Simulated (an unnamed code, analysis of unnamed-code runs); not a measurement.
**The self-interstitial Zn_i (6-fold void) in Li2ZnCl4 (Fd-3m) at charge +1**

Aim: the structure, spin and electronic states of Zn_i (6-fold void) in Li2ZnCl4 (Fd-3m) with charge +1. The model is a cell of 56 host atoms with 1 Zn put in.

Method: plane-wave PAW DFT, PBEsol; relaxation and single points of a defect supercell at fixed charge in a uniform background, in the unnamed code.

## (1) Set-up

The cell holds 57 atoms: 16 Li, 9 Zn and 32 Cl. Cell: a = 10.232 Å, b = 10.232 Å, c = 10.232 Å, α = 90.0°, β = 90.0°, γ = 90.0°. It derives from Li2ZnCl4 (space group Fd-3m). Nearest the centre at fractional (0.500, 0.500, 0.753): Zn57 at 0.00 Å, Cl26 at 2.22 Å, Cl51 at 2.22 Å, Cl29 at 2.22 Å, Cl48 at 2.22 Å, Li12 at 2.23 Å, Li1 at 2.23 Å, Zn20 at 2.52 Å. The cell carries charge +1.

Screening for the image-charge correction: ε∞ = 3.24, ε0 = 8.04, from a response run on this crystal (DFPT, PBEsol) at that run's own cell.

The cell's shortest repeat is 10.2 Å.

Spin is on, and the cell's moment is fixed at 1 μB.

## (2) Relaxing the atoms, PBEsol

Each atom starts 0.05 Å or so off its site in a random direction: a symmetric start keeps its symmetry, and would miss off-centre moves and Jahn–Teller distortions. Forces are taken at the zone centre alone. The cell holds 1 electron fewer than the neutral one, with a uniform background that keeps it neutral on the whole. The electron count is odd, so at least one spin is unpaired; this run locks the moment at 1 μB.

The input, qp1_M1.relax_smeared/input.yaml:

```yaml
crystal:
  lattice:
    - [10.23227833, 0.0, 0.0]
    - [0.0, 10.23227833, 0.0]
    - [0.0, 0.0, 10.23227833]
  atoms:
    - { symbol: Li, position: [0.375, 0.375, 0.625] }
    - { symbol: Li, position: [0.375, 0.875, 0.125] }
    - { symbol: Li, position: [0.875, 0.375, 0.125] }
    - { symbol: Li, position: [0.875, 0.875, 0.625] }
    - { symbol: Li, position: [0.375, 0.125, 0.875] }
    - { symbol: Li, position: [0.375, 0.625, 0.375] }
    - { symbol: Li, position: [0.875, 0.125, 0.375] }
    - { symbol: Li, position: [0.875, 0.625, 0.875] }
    - { symbol: Li, position: [0.125, 0.125, 0.625] }
    - { symbol: Li, position: [0.125, 0.625, 0.125] }
    - { symbol: Li, position: [0.625, 0.125, 0.125] }
    - { symbol: Li, position: [0.625, 0.625, 0.625] }
    - { symbol: Li, position: [0.125, 0.375, 0.875] }
    - { symbol: Li, position: [0.125, 0.875, 0.375] }
    - { symbol: Li, position: [0.625, 0.375, 0.375] }
    - { symbol: Li, position: [0.625, 0.875, 0.875] }
    - { symbol: Zn, position: [0.0, 0.0, 0.0] }
    - { symbol: Zn, position: [0.0, 0.5, 0.5] }
    - { symbol: Zn, position: [0.5, 0.0, 0.5] }
    - { symbol: Zn, position: [0.5, 0.5, 0.0] }
    - { symbol: Zn, position: [0.25, 0.25, 0.25] }
    - { symbol: Zn, position: [0.25, 0.75, 0.75] }
    - { symbol: Zn, position: [0.75, 0.25, 0.75] }
    - { symbol: Zn, position: [0.75, 0.75, 0.25] }
    - { symbol: Cl, position: [0.37837204, 0.12162796, 0.12162796] }
    - { symbol: Cl, position: [0.37837204, 0.62162796, 0.62162796] }
    - { symbol: Cl, position: [0.87837204, 0.12162796, 0.62162796] }
    - { symbol: Cl, position: [0.87837204, 0.62162796, 0.12162796] }
    - { symbol: Cl, position: [0.37162796, 0.37162796, 0.87162796] }
    - { symbol: Cl, position: [0.37162796, 0.87162796, 0.37162796] }
    - { symbol: Cl, position: [0.87162796, 0.37162796, 0.37162796] }
    - { symbol: Cl, position: [0.87162796, 0.87162796, 0.87162796] }
    - { symbol: Cl, position: [0.37837204, 0.37837204, 0.37837204] }
    - { symbol: Cl, position: [0.37837204, 0.87837204, 0.87837204] }
    - { symbol: Cl, position: [0.87837204, 0.37837204, 0.87837204] }
    - { symbol: Cl, position: [0.87837204, 0.87837204, 0.37837204] }
    - { symbol: Cl, position: [0.37162796, 0.12837204, 0.62837204] }
    - { symbol: Cl, position: [0.37162796, 0.62837204, 0.12837204] }
    - { symbol: Cl, position: [0.87162796, 0.12837204, 0.12837204] }
    - { symbol: Cl, position: [0.87162796, 0.62837204, 0.62837204] }
    - { symbol: Cl, position: [0.12837204, 0.37162796, 0.62837204] }
    - { symbol: Cl, position: [0.12837204, 0.87162796, 0.12837204] }
    - { symbol: Cl, position: [0.62837204, 0.37162796, 0.12837204] }
    - { symbol: Cl, position: [0.62837204, 0.87162796, 0.62837204] }
    - { symbol: Cl, position: [0.12837204, 0.12837204, 0.87162796] }
    - { symbol: Cl, position: [0.12837204, 0.62837204, 0.37162796] }
    - { symbol: Cl, position: [0.62837204, 0.12837204, 0.37162796] }
    - { symbol: Cl, position: [0.62837204, 0.62837204, 0.87162796] }
    - { symbol: Cl, position: [0.12162796, 0.37837204, 0.12162796] }
    - { symbol: Cl, position: [0.12162796, 0.87837204, 0.62162796] }
    - { symbol: Cl, position: [0.62162796, 0.37837204, 0.62162796] }
    - { symbol: Cl, position: [0.62162796, 0.87837204, 0.12162796] }
    - { symbol: Cl, position: [0.12162796, 0.12162796, 0.37837204] }
    - { symbol: Cl, position: [0.12162796, 0.62162796, 0.87837204] }
    - { symbol: Cl, position: [0.62162796, 0.12162796, 0.87837204] }
    - { symbol: Cl, position: [0.62162796, 0.62162796, 0.37837204] }
  supercell: [1, 1, 1]
  defects: [{ interstitial: { symbol: Zn, position: [0.5, 0.5, 0.753276] } }]
total_charge: 1
basis:
  ecutwfc: 420
  xc_grid: 2
hamiltonian:
  xc: pbesol
  pseudopotentials: { kind: paw, paw: { folder: soft_1 }, xc_functional: pbe }
kpoints:
  mp_grid: { grid: [1, 1, 1] }
magnetization:
  spin_polarized: true
  initial_magnetization: 1
  spin_locking: { lock_magnetization: hard }
scf:
  occupations: { method: fermi_dirac, width: 0.01 }
  max_iter: 80
output:
  forces: true
  charged_corrections: { epsilon: 3.24, static_epsilon: 8.04 }
relax:
  f_tol: 0.01
  max_steps: 80
  random_displacement: { amplitude: 0.05, seed: 5662 }
checkpoint:
  write: "../qp1_M1.relax_smeared.run"
  compress: false
  write_wavefunctions: true
  write_every: 100000
```

Launch:

```console
$ dft run input.yaml --threads 4 --pin off --max-ram 7536MiB --backend cpu --events-out ev --progress --plain --runs-dir out
```

Numbers of over 12 decimals in the logs are rounded to 6 here.

Log:

```text
[... repeated set-up lines and file paths are left out, and long positions are rounded to six places ...]
Engine: dft, aarch64-unknown-linux-gnu
Pseudopotentials: kind: paw
Pseudopotential: Li, paw, valence charge 3, recommended cutoff 420 eV (normal), soft_1/Li.paw
Pseudopotential: Zn, paw, valence charge 12, recommended cutoff 420 eV (normal), soft_1/Zn.paw
Pseudopotential: Cl, paw, valence charge 7, recommended cutoff 420 eV (normal), soft_1/Cl.paw
Functional definition: PBEsol
  exchange = pbesol_x
  correlation = pbesol_c
Crystal: 57 atoms, lattice volume = 1071.315 Å³
Basis set: ecut = 420 eV, 20863 PW (Γ), exchange–correlation on 144×144×144 points (8 copies of the dense FFT grid, shifted against one another)
Bands: 247, of which v1, the nominal top of the filled ones, is band 190 counted from 1 (189 counted from 0)
Symmetry: 1 space group operations
k-points: 1
Non-local potential: Li, projectors of the file, l = 0: 3, l = 1: 2, l = 2: 1
Non-local potential: Zn, projectors of the file, l = 0: 2, l = 1: 2, l = 2: 3, l = 3: 1
Non-local potential: Cl, projectors of the file, l = 0: 2, l = 1: 2, l = 2: 1
PAW form: soft (Blöchl's): semilocal exchange-correlation on the pseudo side does not see the compensation charge
PAW frozen core: Zn, regenerated for the run's functional, and the local potential with it (the file was generated under x = pbe(κ = 0.804, μ = 0.219515), c = pbe(β = 0.066725))
PAW frozen core: Cl, regenerated for the run's functional, and the local potential with it (the file was generated under x = pbe(κ = 0.804, μ = 0.219515), c = pbe(β = 0.066725))
PAW one-centre angular grid: Li, 110 points (default); XC on 64 Gauss nodes
PAW one-centre angular grid: Zn, 590 points (default); XC on 64 Gauss nodes
PAW one-centre angular grid: Cl, 110 points (default); XC on 64 Gauss nodes
Initial density: superposition of atomic densities (chi_scale 0.1, normalization cell, long waves kept (reshape's long-wave potential 0.46 eV rms))
Starting moments: Σ|m| = 1 μB on 57 of 57 sites
Initial wavefunctions: pseudopotential atomic-orbital guess
Functional: x = pbesol(κ = 0.804, μ = 0.123457), c = pbesol(β = 0.046)
SCF iter   1: F=—  HF=-66830.189572 eV  |F-HF|=—  |Δ(HF+E_count)|=         —  Δρ=4.72e-2 (↑4.59e-2 ↓4.72e-2)  dr2=6.56e1  dr2_m=5.93e-2  M=1.000 μB ∫|m|=1.008 μB  β_m=0.30  ethr=3.10e-3  ⟨swp⟩=7.0  Hψ=2524  notcnv=0  defer=92
preconditioner: auto → Resta (q_TF=auto, 2.294 Å⁻¹)  ε∞=3.4  [insulator: Δε(μ)=0.481 eV  Ē_g=13.752 eV  σ=0.010 eV  W_gap=1.00  n_scr=202 (ndim 8)  ℏωp=21.1 eV  f_vac=0.000  D(μ)=0.00/eV (n_scr^D=0)  ε∞_Penn≈3.4]
spin=Collinear: Resta preconditioning applied to the charge; magnetization (m = ρ↑ − ρ↓) channel mixes plain (no charge-response kernel on spin).
SCF iter   2: F=—  HF=-66812.418946 eV  |F-HF|=—  |Δ(HF+E_count)|=    1.78e1  Δρ=2.15e-2 (↑2.03e-2 ↓2.15e-2)  dr2=1.56e1  dr2_m=2.10e-2  M=1.000 μB ∫|m|=1.010 μB  β_m=0.41  ethr=3.10e-3  ⟨swp⟩=3.0  Hψ=873  notcnv=0  defer=105
SCF iter   3: F=—  HF=-66807.377862 eV  |F-HF|=—  |Δ(HF+E_count)|=    5.04e0  Δρ=5.21e-3 (↑4.63e-3 ↓5.21e-3)  dr2=1.24e0  dr2_m=3.28e-3  M=1.000 μB ∫|m|=1.027 μB  β_m=0.53  ethr=3.10e-3  ⟨swp⟩=3.0  Hψ=873  notcnv=0  defer=105
SCF iter   4: F=—  HF=-66807.304483 eV  |F-HF|=—  |Δ(HF+E_count)|=   7.34e-2  Δρ=2.15e-3 (↑2.15e-3 ↓2.10e-3)  dr2=1.83e-1  dr2_m=4.38e-4  M=1.000 μB ∫|m|=1.049 μB  β_m=0.77  ethr=3.28e-4  ⟨swp⟩=3.5  Hψ=784  notcnv=0  defer=105
SCF iter   5: F=—  HF=-66807.472624 eV  |F-HF|=—  |Δ(HF+E_count)|=   1.68e-1  Δρ=1.28e-3 (↑1.28e-3 ↓1.26e-3)  dr2=4.00e-2  dr2_m=4.88e-5  M=1.000 μB ∫|m|=1.065 μB  β_m=0.73  ethr=4.83e-5  ⟨swp⟩=4.0  Hψ=727  notcnv=0  defer=105
SCF iter   6: F=—  HF=-66807.466250 eV  |F-HF|=—  |Δ(HF+E_count)|=   6.37e-3  Δρ=6.09e-4 (↑6.09e-4 ↓5.61e-4)  dr2=1.00e-2  dr2_m=3.94e-5  M=1.000 μB ∫|m|=1.067 μB  β_m=0.60  ethr=1.05e-5  ⟨swp⟩=4.0  Hψ=787  notcnv=0  defer=105
SCF iter   7: F=—  HF=-66807.463232 eV  |F-HF|=—  |Δ(HF+E_count)|=   3.02e-3  Δρ=1.62e-4 (↑1.59e-4 ↓1.62e-4)  dr2=6.85e-4  dr2_m=7.79e-7  M=1.000 μB ∫|m|=1.067 μB  β_m=0.79  ethr=2.64e-6  ⟨swp⟩=3.5  Hψ=689  notcnv=0  defer=105
SCF iter   8: F=—  HF=-66807.464929 eV  |F-HF|=—  |Δ(HF+E_count)|=   1.70e-3  Δρ=4.44e-5 (↑4.44e-5 ↓4.24e-5)  dr2=8.20e-5  dr2_m=4.81e-7  M=1.000 μB ∫|m|=1.067 μB  β_m=0.79  ethr=1.81e-7  ⟨swp⟩=2.0  Hψ=771  notcnv=0  defer=105
SCF iter   9: F=—  HF=-66807.465001 eV  |F-HF|=—  |Δ(HF+E_count)|=   7.21e-5  Δρ=2.69e-5 (↑2.69e-5 ↓2.64e-5)  dr2=1.86e-5  dr2_m=1.46e-8  M=1.000 μB ∫|m|=1.068 μB  β_m=0.67  ethr=2.16e-8  ⟨swp⟩=2.5  Hψ=737  notcnv=0  defer=105
SCF iter  10: F=—  HF=-66807.465000 eV  |F-HF|=—  |Δ(HF+E_count)|=   1.57e-6  Δρ=1.14e-5 (↑1.14e-5 ↓1.10e-5)  dr2=3.34e-6  dr2_m=7.29e-9  M=1.000 μB ∫|m|=1.067 μB  β_m=0.61  ethr=4.91e-9  ⟨swp⟩=2.0  Hψ=672  notcnv=0  defer=105
SCF iter  11: F=-66807.465001 eV  HF=-66807.465000 eV  |F-HF|=5.42e-7  |Δ(HF+E_count)|=   7.00e-7  Δρ=3.01e-6 (↑3.00e-6 ↓3.01e-6)  dr2=3.71e-7  dr2_m=2.22e-9  M=1.000 μB ∫|m|=1.067 μB  ethr=6.60e-10  ⟨swp⟩=4.0  Hψ=1416  notcnv=0
SCF 1 converged in 11 iterations: F = -66807.465001 eV  dr2 = 3.71e-7
  greatest PAW one-centre occupation: 1.000 electrons in one spin orbital (limit 2), on the Li atom at site 11 (counted from 0), in its partial waves of l = 0
relax step   1: F+E_penalty+E_count = -66807.46500089 eV  Δ(F+E_penalty+E_count) = +0.000e0 eV  max|allowed force component| = 1.670e0 eV/Å  Δτ_max = 0.0000 Å  (11 SCF iters, dr2 threshold 2.50e-6 eV, accepted)
[... the SCF cycles and remarks between the steps are left out from here to the last step ...]
relax step   2: F+E_penalty+E_count = -66808.78679812 eV  Δ(F+E_penalty+E_count) = -1.322e0 eV  max|allowed force component| = 8.182e-1 eV/Å  Δτ_max = 0.1694 Å  (6 SCF iters, dr2 threshold 1.00e-4 eV, accepted)
relax step   3: F+E_penalty+E_count = -66809.43004587 eV  Δ(F+E_penalty+E_count) = -6.432e-1 eV  max|allowed force component| = 6.170e-1 eV/Å  Δτ_max = 0.2000 Å  (7 SCF iters, dr2 threshold 4.18e-5 eV, accepted)
relax step   4: F+E_penalty+E_count = -66809.74112152 eV  Δ(F+E_penalty+E_count) = -3.111e-1 eV  max|allowed force component| = 5.637e-1 eV/Å  Δτ_max = 0.2000 Å  (6 SCF iters, dr2 threshold 9.14e-5 eV, accepted)
relax step   5: F+E_penalty+E_count = -66809.81512018 eV  Δ(F+E_penalty+E_count) = -7.400e-2 eV  max|allowed force component| = 3.251e-1 eV/Å  Δτ_max = 0.1947 Å  (6 SCF iters, dr2 threshold 1.00e-4 eV, accepted)
relax step   6: F+E_penalty+E_count = -66809.90392527 eV  Δ(F+E_penalty+E_count) = -8.881e-2 eV  max|allowed force component| = 2.721e-1 eV/Å  Δτ_max = 0.1039 Å  (6 SCF iters, dr2 threshold 3.52e-5 eV, accepted)
relax step   7: F+E_penalty+E_count = -66809.93193436 eV  Δ(F+E_penalty+E_count) = -2.801e-2 eV  max|allowed force component| = 5.442e-2 eV/Å  Δτ_max = 0.0597 Å  (6 SCF iters, dr2 threshold 2.46e-5 eV, accepted)
relax step   8: F+E_penalty+E_count = -66809.93447425 eV  Δ(F+E_penalty+E_count) = -2.540e-3 eV  max|allowed force component| = 1.596e-2 eV/Å  Δτ_max = 0.0124 Å  (7 SCF iters, dr2 threshold 1.85e-7 eV, accepted)
relax step   9: F+E_penalty+E_count = -66809.93520819 eV  Δ(F+E_penalty+E_count) = -7.339e-4 eV  max|allowed force component| = 2.173e-2 eV/Å  Δτ_max = 0.0186 Å  (7 SCF iters, accepted)
SCF iter   1: F=—  HF=-66809.934524 eV  |F-HF|=—  |Δ(HF+E_count)|=         —  Δρ=1.19e-4 (↑1.14e-4 ↓1.19e-4)  dr2=3.12e-4  dr2_m=1.35e-6  M=1.000 μB ∫|m|=1.067 μB  β_m=0.30  ethr=1.04e-6  ⟨swp⟩=6.0  Hψ=1359  notcnv=0  defer=104
SCF iter   2: F=—  HF=-66809.934464 eV  |F-HF|=—  |Δ(HF+E_count)|=   5.97e-5  Δρ=8.49e-5 (↑8.10e-5 ↓8.49e-5)  dr2=1.54e-4  dr2_m=7.02e-7  M=1.000 μB ∫|m|=1.067 μB  β_m=0.65  ethr=8.24e-8  ⟨swp⟩=1.0  Hψ=570  notcnv=0  defer=104
SCF iter   3: F=—  HF=-66809.934400 eV  |F-HF|=—  |Δ(HF+E_count)|=   6.42e-5  Δρ=1.12e-5 (↑1.12e-5 ↓1.12e-5)  dr2=4.76e-6  dr2_m=1.60e-8  M=1.000 μB ∫|m|=1.067 μB  β_m=0.63  ethr=4.05e-8  ⟨swp⟩=2.0  Hψ=672  notcnv=0  defer=104
SCF iter   4: F=—  HF=-66809.935353 eV  |F-HF|=—  |Δ(HF+E_count)|=   9.53e-4  Δρ=5.73e-6 (↑5.73e-6 ↓5.63e-6)  dr2=1.18e-6  dr2_m=4.24e-9  M=1.000 μB ∫|m|=1.067 μB  β_m=0.75  ethr=1.26e-9  ⟨swp⟩=2.0  Hψ=737  notcnv=0  defer=104
SCF iter   5: F=—  HF=-66809.935353 eV  |F-HF|=—  |Δ(HF+E_count)|=   4.14e-8  Δρ=2.44e-6 (↑2.39e-6 ↓2.44e-6)  dr2=3.00e-7  dr2_m=3.58e-10  M=1.000 μB ∫|m|=1.067 μB  β_m=0.66  ethr=3.11e-10  ⟨swp⟩=2.0  Hψ=737  notcnv=0  defer=104
SCF iter   6: F=-66809.935353 eV  HF=-66809.935353 eV  |F-HF|=3.33e-8  |Δ(HF+E_count)|=   6.13e-8  Δρ=1.02e-6 (↑1.02e-6 ↓1.00e-6)  dr2=5.93e-8  dr2_m=3.40e-11  M=1.000 μB ∫|m|=1.067 μB  ethr=2.64e-11  ⟨swp⟩=4.0  Hψ=1498  notcnv=0
SCF 10 converged in 6 iterations: F = -66809.935353 eV  dr2 = 5.93e-8
relax step  10: F+E_penalty+E_count = -66809.93535256 eV  Δ(F+E_penalty+E_count) = -1.444e-4 eV  max|allowed force component| = 3.176e-3 eV/Å  Δτ_max = 0.0033 Å  (6 SCF iters, accepted)
NSCF: frozen V_eff on 1 k-points
the band table was solved once a step of the walk had ended and its energy, with any forces and stress, was formed, with the checks that follow a solve (2455 applications of the Hamiltonian). They found nothing against the state; [...]
SCF converged after 6 iterations
Stability checked in part: among states of this total moment the steps that led to this state did not find it unstable. No probe was made; neither looks for a lower state of another moment (fixed_total_moment; see scf.lower_state_search)
Magnetization: 1.0000 μB (190.0000 up, 189.0000 down)
Absolute magnetization: 1.0784 μB (∫|ρ↑−ρ↓|, with the PAW one-centre terms)
Spin contamination: 0.0015 ħ² per cell (⟨S²⟩ above its minimum at these occupations)
Per-site moments (μB) at R_I (Å): [(0.000187873, 0.966984), (0.000520299, 1.022504), (0.000519604, 1.022520), [... 54 left out ...]
Free energy (F): -66809.935353 eV
Harris-Foulkes:  -66809.935353 eV  (|F-HF|=3.33e-8)
Internal energy: -66809.935353 eV  (E = F + TS)
E sigma→0 (E₀):  -66809.935353 eV
Fermi energy:    5.139106 (↑ 5.739327, ↓ 3.901250) eV
--- Per-component energies (eV) ---
  E_band       = -2065.198850
  E_kinetic    = 6476.364433
  E_local      = -30467.223395  (includes V_loc(G=0)·N_el)
  E_nonlocal   = 8113.408838
  E_hartree    = 11165.902694
  E_xc         = -4241.905633
  E_vxc        = -4354.944625  (∫ρ·V_xc dr)
  E_paw        = -37649.487416  (= ΣΔE_a)
  E_vpaw       = -4164.612635  (= ΣTr[D̂ρ^β])
  E_aug_tail   = 0.005364  (compensation charges beyond the density's cutoff)
  E_ewald      = -20216.686271
  E_core_change = 9.686033  (= ΣΔE_core)
  E_smearing   = -0.000000  (= −TS)
  E_closure    = 0.000000  (closes the sum)
  E_deformation_potential = 10.980370  (in the stress; not in F)
  Σ components = -66809.935353   (vs F -66809.935353, Δ=0.00e0)
--- Forces (eV/Å), atoms counted from 1 ---
  atom   1  Li    -0.00033508    -0.00001285     0.00024740
  atom   2  Li     0.00052207     0.00025319     0.00013992
  [... 9 atoms left out ...]
  atom  12  Li     0.00002911     0.00058131     0.00157528
  [... 7 atoms left out ...]
  atom  20  Zn    -0.00027122     0.00049141     0.00260262
  [... 1 atom left out ...]
  atom  22  Zn    -0.00030134     0.00037097    -0.00149185
  atom  23  Zn     0.00013303    -0.00057113    -0.00170130
  [... 2 atoms left out ...]
  atom  26  Cl     0.00191231    -0.00133882     0.00239605
  [... 2 atoms left out ...]
  atom  29  Cl     0.00010068    -0.00019139     0.00146546
  [... 18 atoms left out ...]
  atom  48  Cl    -0.00132967    -0.00132112     0.00005823
  [... 2 atoms left out ...]
  atom  51  Cl    -0.00119036     0.00189001     0.00266602
  [... 5 atoms left out ...]
  atom  57  Zn     0.00159992     0.00136147    -0.00317621
  max |Σ_I F_I| component: 1.41e-5 eV/Å
--- Charged-cell corrections in eV (Makov–Payne, q = +1.000 e, ε = 8.040) ---
  F (periodic)     = -66809.935353  (uncorrected; the corrections below are reported, never added to it)
  E_corr1          = +0.248312  (monopole, q²α_M/2εL)
  F Makov-Payne    = -66809.687040  (F + E_corr1; no measured alignment; for a localised charge, not one spread in a band: unchecked)
  no potential alignment in this run, which stands beside a crystal: run the host's input off dft write-host-input, and read the two finished runs by dft place-levels (neither reads a slab, a wire or a sheet, whose cell leaves a vacuum)
--- Band table (eV) ---
  k-point 0 ↑: bands = ["-40.5382", "-40.5375", "-40.4908", "-40.4901", [... 239 left out ...] "12.1185", "12.1324", "12.1336", "12.1684"]
  k-point 0 ↓: bands = ["-40.5381", "-40.5374", "-40.4891", "-40.4884", [... 239 left out ...] "12.1318", "12.1504", "12.1511", "12.1772"]
--- Relaxed structure (10 steps of the walk, 10 accepted, 0 SCFs on fresh bases) ---
  F+E_penalty+E_count = -66809.93535256 eV   max|allowed force component| = 3.176e-3 eV/Å
  atoms:
    - { symbol: Li, position: [0.343783, 0.343034, 0.599238] }
    - { symbol: Li, position: [0.374921, 0.880139, 0.128907] }
    [... 9 atoms left out ...]
    - { symbol: Li, position: [0.657628, 0.656855, 0.599140] }
    [... 7 atoms left out ...]
    - { symbol: Zn, position: [0.500785, 0.500029, 0.032669] }
    [... 1 atom left out ...]
    - { symbol: Zn, position: [0.243336, 0.757346, 0.758557] }
    - { symbol: Zn, position: [0.758067, 0.242624, 0.758563] }
    [... 2 atoms left out ...]
    - { symbol: Cl, position: [0.381957, 0.618707, 0.635610] }
    [... 2 atoms left out ...]
    - { symbol: Cl, position: [0.345737, 0.345022, 0.851592] }
    [... 18 atoms left out ...]
    - { symbol: Cl, position: [0.655636, 0.654900, 0.851689] }
    [... 2 atoms left out ...]
    - { symbol: Cl, position: [0.619412, 0.381244, 0.635613] }
    [... 5 atoms left out ...]
    - { symbol: Zn, position: [0.500645, 0.499963, 0.793545] }
```

The job ended after 2.2 min (4 threads of Arm Neoverse V1, shared host; peak memory 1.7 GiB; 8.7 min of CPU time).

Relaxation path:

| step | energy less that of the first step (eV) | largest force component (eV/Å) |
| --- | --- | --- |
| 1 | 0.0000 | 1.6697 |
| 2 | -1.3218 | 0.8182 |
| 3 | -1.9650 | 0.6170 |
| 4 | -2.2761 | 0.5637 |
| 5 | -2.3501 | 0.3251 |
| 6 | -2.4389 | 0.2721 |
| 7 | -2.4669 | 0.0544 |
| 8 | -2.4695 | 0.0160 |
| 9 | -2.4702 | 0.0217 |
| 10 | -2.4704 | 0.0032 |

The atoms that moved most (Å, from the sites as typed, ahead of the random displacement, the mean shift of all atoms taken out):

| atom | dx | dy | dz | length |
| --- | --- | --- | --- | --- |
| Li12 | 0.327 | 0.326 | -0.263 | 0.531 |
| Li1 | -0.327 | -0.327 | -0.262 | 0.531 |
| Cl29 | -0.272 | -0.272 | -0.203 | 0.435 |
| Cl48 | 0.272 | 0.272 | -0.202 | 0.434 |
| Zn57 | -0.001 | 0.000 | 0.414 | 0.414 |
| Zn20 | 0.001 | 0.001 | 0.336 | 0.336 |
| Li8 | 0.152 | 0.080 | -0.038 | 0.176 |
| Li13 | -0.152 | -0.080 | -0.037 | 0.176 |

The largest force component ends at 0.0032 eV/Å, within the tolerance of 0.01 eV/Å. The energy fell by 2.47 eV, counted from the randomly displaced start.

Neighbours of Zn57 at the end:

| atom | distance (Å) |
| --- | --- |
| Cl29 | 2.319 |
| Cl48 | 2.320 |
| Cl26 | 2.359 |
| Cl51 | 2.359 |
| Zn20 | 2.447 |
| Li1 | 3.018 |
| Li12 | 3.019 |
| Zn22 | 3.741 |
| Zn23 | 3.742 |

(Part 1 of 2 ends here.)

[Logs are printed without paths, hosts, clocks, repeated set-up lines and the standing remarks that a program may print on its own settings, such as how far it seeks lower states.]

[Hosts, paths, dates, database ids (printed as entryN), source tags and the programs' standing remarks are cut or masked in the printed files.]

[A defect's name tells the site on which it was built; relaxed atoms can leave that site.]

[For some hosts the program warned that the k-mesh of the response run may be too coarse for force constants and the static dielectric constant; such warnings are not shown here.]
